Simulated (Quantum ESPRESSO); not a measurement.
# Angle-resolved view of the (111) face of fcc Pb (6-atom slab)

How far below the vacuum do the levels of the (111) face of fcc Pb (6-atom slab) lie, and where along the normal do they sit? Spin–orbit coupling is left out of the bands unless a step names it.

Method: DFT, PBEsol, plane waves, ultrasoft GBRV pseudopotentials, scalar-relativistic, in Quantum ESPRESSO 7.5.

Report form: the programs' logs are mostly left out.

## 1. The structure

It takes space group Fm-3m (No. 225, cubic). Conventional cell: a = 4.950 Å, b = 4.950 Å, c = 4.950 Å, α = 90.00°, β = 90.00°, γ = 90.00°. Nearest to Pb lie 12 Pb at 3.50 Å.

## 2. The crystal that the slab is cut from

The crystal itself, as given and without relaxation, is the reference for what the surface changes.

Input file scf.in:

```
&control
  calculation = 'scf'
  prefix = 'pes'
  outdir = './tmp'
  pseudo_dir = './pp'
  tprnfor = .true.
  tstress = .true.
/
&system
  ibrav = 0
  nat = 1
  ntyp = 1
  ecutwfc = 40.0
  ecutrho = 200.0
  occupations = 'smearing'
  nbnd = 11
  smearing = 'fd'
  degauss = 0.00367
/
&electrons
  conv_thr = 6e-09
  mixing_beta = 0.5
  electron_maxstep = 120
/
ATOMIC_SPECIES
Pb 207.2000 pb_pbesol_v1.uspp.F.UPF
CELL_PARAMETERS angstrom
 0.000000000 2.475020000 2.475020000
 2.475020000 0.000000000 2.475020000
 2.475020000 2.475020000 0.000000000
ATOMIC_POSITIONS crystal
Pb 0.000000000 0.000000000 0.000000000
K_POINTS automatic
8 8 8 0 0 0
```

Command:

```sh
> OMP_NUM_THREADS=1 mpirun -n 4 pw.x -nk 4 -in scf.in > scf.out
```

Run time: 2.5 s. Hardware: 4 MPI ranks of Intel Xeon Platinum 8488C (Sapphire Rapids), shared host; 9.3 s of CPU time.

Numbers from this step:

```yaml
free_energy: -2229.8420 eV
fermi_energy: 11.06 eV
pressure: -0.446 GPa
```

The run ends at a pressure of -0.45 GPa.

## 3. Relaxation

System of this step: Pb. The cell holds 6 atoms: 6 Pb. Cell: a = 3.500 Å, b = 3.500 Å, c = 28.290 Å, α = 90.0°, β = 90.0°, γ = 60.0°. It derives from Pb. How the cell was made: stoichiometric; both faces alike. Regions: L1, 1 atom (1 Pb); L2, 1 atom (1 Pb); L3, 1 atom (1 Pb); rest, 3 atoms (3 Pb). Vacuum lies along c.

The cut or typed positions aren't at rest, and spectra shift with geometry, so the relaxation comes first. 2 atoms are held to stand for the bulk.

Input file relax.in:

```
&control
  calculation = 'relax'
  prefix = 'pes'
  outdir = './tmp'
  pseudo_dir = './pp'
  tprnfor = .true.
  nstep = 45
  forc_conv_thr = 0.00117
/
&system
  ibrav = 0
  nat = 6
  ntyp = 1
  ecutwfc = 40.0
  ecutrho = 200.0
  occupations = 'smearing'
  nbnd = 50
  smearing = 'fd'
  degauss = 0.00367
/
&electrons
  conv_thr = 3.6e-08
  mixing_beta = 0.3
  electron_maxstep = 120
  mixing_mode = 'local-TF'
/
&ions
/
ATOMIC_SPECIES
Pb 207.2000 pb_pbesol_v1.uspp.F.UPF
CELL_PARAMETERS angstrom
 3.500206851 0.000000000 0.000000000
 1.750103426 3.031268052 0.000000000
 0.000000000 0.000000000 28.289534633
ATOMIC_POSITIONS crystal
Pb 0.000000000 0.000000000 0.752558673
Pb 0.333333333 0.333333333 0.651535204
Pb 0.666666667 0.666666667 0.550511735 0 0 0
Pb 0.000000000 0.000000000 0.449488265 0 0 0
Pb 0.333333333 0.333333333 0.348464796
Pb 0.666666667 0.666666667 0.247441327
K_POINTS automatic
12 12 1 0 0 0
```

Command:

```sh
> OMP_NUM_THREADS=1 mpirun -n 4 pw.x -nk 4 -in relax.in > relax.out
```

Run time: 6.3 min. Hardware: 4 MPI ranks.

Relaxation path:

| step | energy less that of the first step (eV) | largest force (eV/Å) |
| --- | --- | --- |
| 1 | 0.0000 | 0.2646 |
| 2 | -0.0049 | 0.2525 |
| 3 | -0.0099 | 0.2257 |
| 4 | -0.0166 | 0.1909 |
| 5 | -0.0248 | 0.1383 |
| 6 | -0.0324 | 0.0696 |
| 7 | -0.0341 | 0.0462 |
| 8 | -0.0341 | 0.0451 |

The atoms that moved most (Å):

| atom | dx | dy | dz | length |
| --- | --- | --- | --- | --- |
| Pb2 | 0.000 | 0.000 | 0.068 | 0.068 |
| Pb5 | 0.000 | 0.000 | -0.068 | 0.068 |
| Pb6 | 0.000 | 0.000 | 0.063 | 0.063 |
| Pb1 | 0.000 | 0.000 | -0.063 | 0.063 |

Numbers from this step:

```
free energy  : -13378.4735 eV
Fermi energy : 5.194 eV
```

The relaxation ends 5.7 meV an atom lower, with a reported largest force of 0.045 eV/Å.

## 4. Self-consistent run

The self-consistent run comes first.

Input file scf.in:

```
&control
  calculation = 'scf'
  prefix = 'pes'
  outdir = './tmp'
  pseudo_dir = './pp'
  tprnfor = .true.
/
&system
  ibrav = 0
  nat = 6
  ntyp = 1
  ecutwfc = 40.0
  ecutrho = 200.0
  occupations = 'smearing'
  nbnd = 53
  smearing = 'fd'
  degauss = 0.00367
/
&electrons
  conv_thr = 3.6e-08
  mixing_beta = 0.3
  electron_maxstep = 120
  mixing_mode = 'local-TF'
/
ATOMIC_SPECIES
Pb 207.2000 pb_pbesol_v1.uspp.F.UPF
CELL_PARAMETERS angstrom
 3.500206660 0.000000000 0.000000000
 1.750103330 3.031266470 0.000000000
 0.000000000 0.000000000 28.289534780
ATOMIC_POSITIONS crystal
Pb 0.000000000 0.000000000 0.750339540
Pb 0.333333330 0.333333330 0.653950840
Pb 0.666666670 0.666666670 0.550511730
Pb 0.000000000 0.000000000 0.449488260
Pb 0.333333330 0.333333330 0.346049160
Pb 0.666666670 0.666666670 0.249660460
K_POINTS automatic
12 12 1 0 0 0
```

Command:

```sh
> OMP_NUM_THREADS=1 mpirun -n 4 pw.x -nk 4 -in scf.in > scf.out
```

Elapsed: 61 s, on 4 MPI ranks; 4 min of CPU time.

## 5. Planar potential and vacuum level

pp.x writes the bare plus Hartree potential and average.x takes its planar mean, whose flat part in the vacuum is the vacuum level.

Input file pp.in:

```
&inputpp
  prefix = 'pes'
  outdir = './tmp'
  filplot = 'v.dat'
  plot_num = 11
/
```

Input file average.in:

```
1
v.dat
1.0
400
3
3.779
```

Command:

```sh
> OMP_NUM_THREADS=1 pp.x -in pp.in > pp.out
> OMP_NUM_THREADS=1 average.x < average.in > average.out
```

Wall time 2.6 s (1 MPI rank).

Numbers from this step:

```
work function, upper face : 3.913 eV
work function, lower face : 3.913 eV
```

The planar mean, electrostatic potential oscillates, so the rows of the table below give means over windows of 2.86 Å about each position, cut where the curve ends. Its maxima inside the range that stand out by 2 % of the span (Å: eV): 8.4: 0.880, 11.2: 1.58, 14.1: 1.34, 17.0: 1.58, 19.9: 0.880. Its minima: 7.1: -16.0, 9.8: -16.0, 12.7: -16.1, 15.6: -16.1, 18.5: -16.0, 21.2: -16.0.

From the Fermi level. Planar mean, electrostatic potential against z; means over each step:

| z (Å) | planar mean, electrostatic potential (eV) |
| --- | --- |
| 1.43 | 3.91 |
| 4.29 | 3.65 |
| 7.15 | -6.39 |
| 10.01 | -6.39 |
| 12.87 | -6.42 |
| 15.73 | -6.39 |
| 18.59 | -6.47 |
| 21.45 | -6.18 |
| 24.31 | 3.79 |
| 27.17 | 3.91 |

## 6. Bands by layer

The bands are solved at chosen points on the fixed potential, and their plane-wave coefficients give each state's share by layer.

bands.in, as its differences from scf.in of step 4:

```diff
@@ -1,3 +1,3 @@
 &control
-  calculation = 'scf'
+  calculation = 'bands'
   prefix = 'pes'
@@ -5,3 +5,3 @@
   pseudo_dir = './pp'
-  tprnfor = .true.
+  verbosity = 'high'
 /
@@ -23,2 +23,3 @@
   mixing_mode = 'local-TF'
+  diago_full_acc = .true.
 /
@@ -37,3 +38,12 @@
 Pb 0.666666670 0.666666670 0.249660460
-K_POINTS automatic
-12 12 1 0 0 0
+K_POINTS crystal
+48
+ -0.33333333 0.33333333 0.00000000 1
+ -0.36666667 0.31666667 0.00000000 1
+ -0.40000000 0.30000000 0.00000000 1
+ -0.43333333 0.28333333 0.00000000 1
+ -0.46666667 0.26666667 0.00000000 1
+ 0.50000000 0.25000000 0.00000000 1
+ ! [... 40 more points ...]
+ -0.36666667 0.26666667 0.00000000 1
+ -0.35000000 0.30000000 0.00000000 1
```

Command:

```sh
> OMP_NUM_THREADS=1 mpirun -n 4 pw.x -nk 4 -in bands.in > bands.out
```

Wall time 3.7 min (4 MPI ranks); 15 min of CPU time.

A(k,E), total over k along the path and E. Zero: Fermi level.

Ten even steps from '0' (0.0 eV⁻¹) to '9' (7.8 eV⁻¹), each cell a mean:
```
453115323411111323243233313234
421243334201111121113433232224
211232123000000033100343434332
011432141000000012321022343300
003342431111111112110022342210
024312320000000002222111133110
433124310000000001332010003223
331223311110000112212200000443
532444100011111000222100000135
355443210000000001232110000133
654542101100000111033222233566
654200110011111101113333334335
000000001000000011001333322220
000000000111111100000122222100
000000000000000000000012210000
000000000000000000000000000000
000000000000000000000000000000
000000000000000000000000000000
000000000000000000000000000000
012100000000000000000000011110
964321000000000000012333334579
352212210000000001221222234653
```
Columns: k along the path (Å⁻¹) from 0 to 2.83; rows upwards: E (eV) from -7.7 to 3.18.

A(k,E), top over k along the path and E. Zero: Fermi level.

Ten even steps from '_' (0.00 eV⁻¹) to '@' (1.45 eV⁻¹), each cell a mean:
```
--==--....++==..----::........::::--..--::::--==--..--::----
==::..::====----==::............::......::--::::::--::--::==
::..::::==::..--::______________::--..____::----==--==::--::
__....++--::::--....__________....::--::::....::--==----____
____----==::==::::..::::::::::..::::::..__..::::::----::..__
__::==--..::--::__________________::::::::::......::--::..__
==----..::==--..__________________..----::__..______::::----
----::::--==--::::::..______..::::::::::--..__________------
++--::--++--..______..::::::..______..--::..__________..==++
==++++==--::::::__________________..::--::::..________..----
++======::..____::..__________..::..__::::::::::::----++++++
----::..__________..::::::::::..____..__::----------==::----
________________..______________..________::::----::::::..__
____________________....__......____________::::::::..______
______________________________________________....__________
____________________________________________________________
____________________________________________________________
____________________________________________________________
____________________________________________________________
........____________________________________________........
@@##==--::..____________________________..----========++##@@
..--::::::::..______________________..::::::::------====--..
```
Columns: k along the path (Å⁻¹) from 0 to 2.83; rows upwards: E (eV) from -7.7 to 3.18.

A(k,E), middle over k along the path and E. Zero: Fermi level.

Ten even steps from '_' (0.00 eV⁻¹) to '@' (1.11 eV⁻¹), each cell a mean:
```
==**==..::++--::----__________::..::--==::::--==--..::..::==
==....::==------==..__________..--....::++++::::::--..::::==
::......::::::::--______________----..____========--++--==::
__....--::::..==....____________..::::::....::--==++----..__
____----++--====::......::......::--....____..::--==::....__
__::==++..::==--__________________----....__..::::==++....__
------..::====______________________==--::__..______--==..--
----....----::........________........::::::__________++++--
**--::++==::________..........______..::::::__________..==**
::++**======::..____________________::--::....________....::
====::++++--..__..______________..____==--....::::::--++##==
%%##**==____..::____..........____..::..--==--::--==++==--%%
__..__________..::..____________::::____..::======--..::--..
__________________::::::::::::::__________::........--::____
________________________....________________::----::..______
____________________________________________________________
____________________________________________________________
____________________________________________________________
____________________________________________________________
__..::..____________________________________..............__
@@**--::::::__________________________..::::::::::----==**@@
--++--::....::..__________________..::......::----==++##**--
```
Columns: k along the path (Å⁻¹) from 0 to 2.83; rows upwards: E (eV) from -7.7 to 3.18.

Peaks of A(k,E) at the labelled points: for each region the eleven nearest the zero at most, each over 6 % of that point's highest, and the highest may be left out; weight and spread sum the levels within three half widths or 0.3 eV, so near peaks share levels. Peaks of the spectral function, the first 40 of 72 rows:

| point | weight on | E (eV) | A (1/eV) | weight near the peak | rms spread of levels (eV) |
| --- | --- | --- | --- | --- | --- |
| K | total | -7.14 | 15.24 | 6 | 0.059 |
| K | total | -2.44 | 10.02 | 3 | 0.004 |
| K | total | -2.02 | 7.676 | 3 | 0.093 |
| K | total | -1.08 | 7.986 | 3 | 0.059 |
| K | total | -0.22 | 8.301 | 3 | 0.046 |
| K | total | 2.3 | 6.981 | 3 | 0.106 |
| K | total | 2.5 | 4.461 | 3 | 0.106 |
| K | total | 3.16 | 6.494 | 2 | 0 |
| K | top | -7.04 | 3.07 | 1.003 | 0.03 |
| K | top | -2.44 | 1.012 | 0.291 | 0.004 |
| K | top | -2.02 | 1.151 | 0.56 | 0.099 |
| K | top | -1.84 | 1.161 | 0.56 | 0.099 |
| K | top | -1.16 | 1.525 | 0.634 | 0.063 |
| K | top | -0.22 | 1.578 | 0.558 | 0.044 |
| K | top | 2.3 | 1.384 | 0.556 | 0.1 |
| K | top | 3.16 | 1.138 | 0.35 | 0 |
| K | middle | -7.14 | 2.774 | 0.876 | 0.006 |
| K | middle | -2.44 | 2.167 | 0.669 | 0.004 |
| K | middle | -2.02 | 0.629 | 0.2 | 0.089 |
| K | middle | -1.08 | 1.399 | 0.516 | 0.057 |
| K | middle | -0.26 | 1.047 | 0.395 | 0.049 |
| K | middle | 2.3 | 1.056 | 0.431 | 0.102 |
| K | middle | 2.5 | 0.598 | 0.431 | 0.102 |
| K | middle | 3.16 | 1.165 | 0.361 | 0 |
| Γ | total | -3.74 | 3.199 | 1 | 0 |
| Γ | total | -2.56 | 3.222 | 1 | 0 |
| Γ | total | -0.9 | 3.21 | 1 | 0 |
| Γ | total | 1.08 | 3.207 | 1 | 0 |
| Γ | total | 2.68 | 3.227 | 1 | 0 |
| Γ | top | -3.74 | 0.37 | 0.114 | 0 |
| Γ | top | -2.56 | 0.772 | 0.24 | 0 |
| Γ | top | -0.9 | 0.815 | 0.254 | 0 |
| Γ | top | 1.08 | 0.776 | 0.242 | 0 |
| Γ | top | 2.68 | 0.793 | 0.247 | 0 |
| Γ | middle | -3.74 | 0.678 | 0.213 | 0 |
| Γ | middle | -2.56 | 0.272 | 0.083 | 0 |
| Γ | middle | -0.9 | 0.454 | 0.142 | 0 |
| Γ | middle | 1.08 | 0.484 | 0.152 | 0 |
| Γ | middle | 2.68 | 0.16 | 0.049 | 0 |
| M | total | -2.92 | 5.138 | 2 | 0.056 |

States with weight above 0.08 nearest the zero at K of the zone, within the window kept, -8.0 to 3.2 eV (levels that the program groups as degenerate share a row):

| E (eV) | weight, total | weight, top | weight, middle |
| --- | --- | --- | --- |
| -2.45 | 2.00 | 0.21 | 0.32 |
| -2.44 | 1.00 | 0.08 | 0.35 |
| -2.03 | 2.00 | 0.28 | 0.14 |
| -1.83 | 1.00 | 0.28 | 0.06 |
| -1.19 | 1.00 | 0.33 | 0.15 |
| -1.07 | 2.00 | 0.30 | 0.37 |
| -0.30 | 1.00 | 0.16 | 0.21 |
| -0.20 | 2.00 | 0.40 | 0.19 |
| 2.29 | 2.00 | 0.41 | 0.31 |
| 2.51 | 1.00 | 0.15 | 0.12 |

States with weight above 0.08 nearest the zero at Γ of the zone, within the window kept, -8.0 to 3.2 eV (levels that the program groups as degenerate share a row):

| E (eV) | weight, total | weight, top | weight, middle |
| --- | --- | --- | --- |
| -3.73 | 1.00 | 0.11 | 0.21 |
| -2.56 | 1.00 | 0.24 | 0.08 |
| -0.90 | 1.00 | 0.25 | 0.14 |
| 1.08 | 1.00 | 0.24 | 0.15 |
| 2.69 | 1.00 | 0.25 | 0.05 |

States with weight above 0.08 nearest the zero at M of the zone, within the window kept, -8.0 to 3.2 eV (levels that the program groups as degenerate share a row):

| E (eV) | weight, total | weight, top | weight, middle |
| --- | --- | --- | --- |
| -2.98 | 1.00 | 0.08 | 0.19 |
| -2.87 | 1.00 | 0.28 | 0.17 |
| -2.42 | 1.00 | 0.15 | 0.08 |
| -2.20 | 1.00 | 0.21 | 0.15 |
| 0.70 | 1.00 | 0.17 | 0.21 |
| 0.87 | 1.00 | 0.16 | 0.13 |
| 1.63 | 1.00 | 0.14 | 0.15 |
| 1.81 | 1.00 | 0.27 | 0.13 |
| 2.18 | 1.00 | 0.07 | 0.23 |
| 2.48 | 1.00 | 0.18 | 0.02 |

## 7. Results

- work function: 3.91 eV

What this shows: The Fermi level of the (111) face of fcc Pb (6-atom slab) lies 3.91 eV below the vacuum. No level with weight over 0.3 between −3.0 and 3.0 eV at the labelled points has over 36 % of its weight in the top region and under 6 % in the middle, the test used here for a surface state; levels near these limits can still be surface states of a thicker slab. Small or evenly spaced maxima in the DOS and spectra can be ripples of the k-mesh or the slab's few quantum-well levels. Spin–orbit coupling is left out, which matters for the heavy atoms here.

[Logs are printed without paths, hosts, clocks, repeated set-up lines and the standing remarks that a program may print on its own settings, such as how far it seeks lower states.]

[Hosts, paths, dates, database ids (printed as entryN), source tags and the programs' standing remarks are cut or masked in the printed files.]

[Maps of the electrostatic potential energy from the unnamed code leave out the sawtooth potential of an applied field or a dipole correction, so their vacuum need not be flat; work functions include it.]
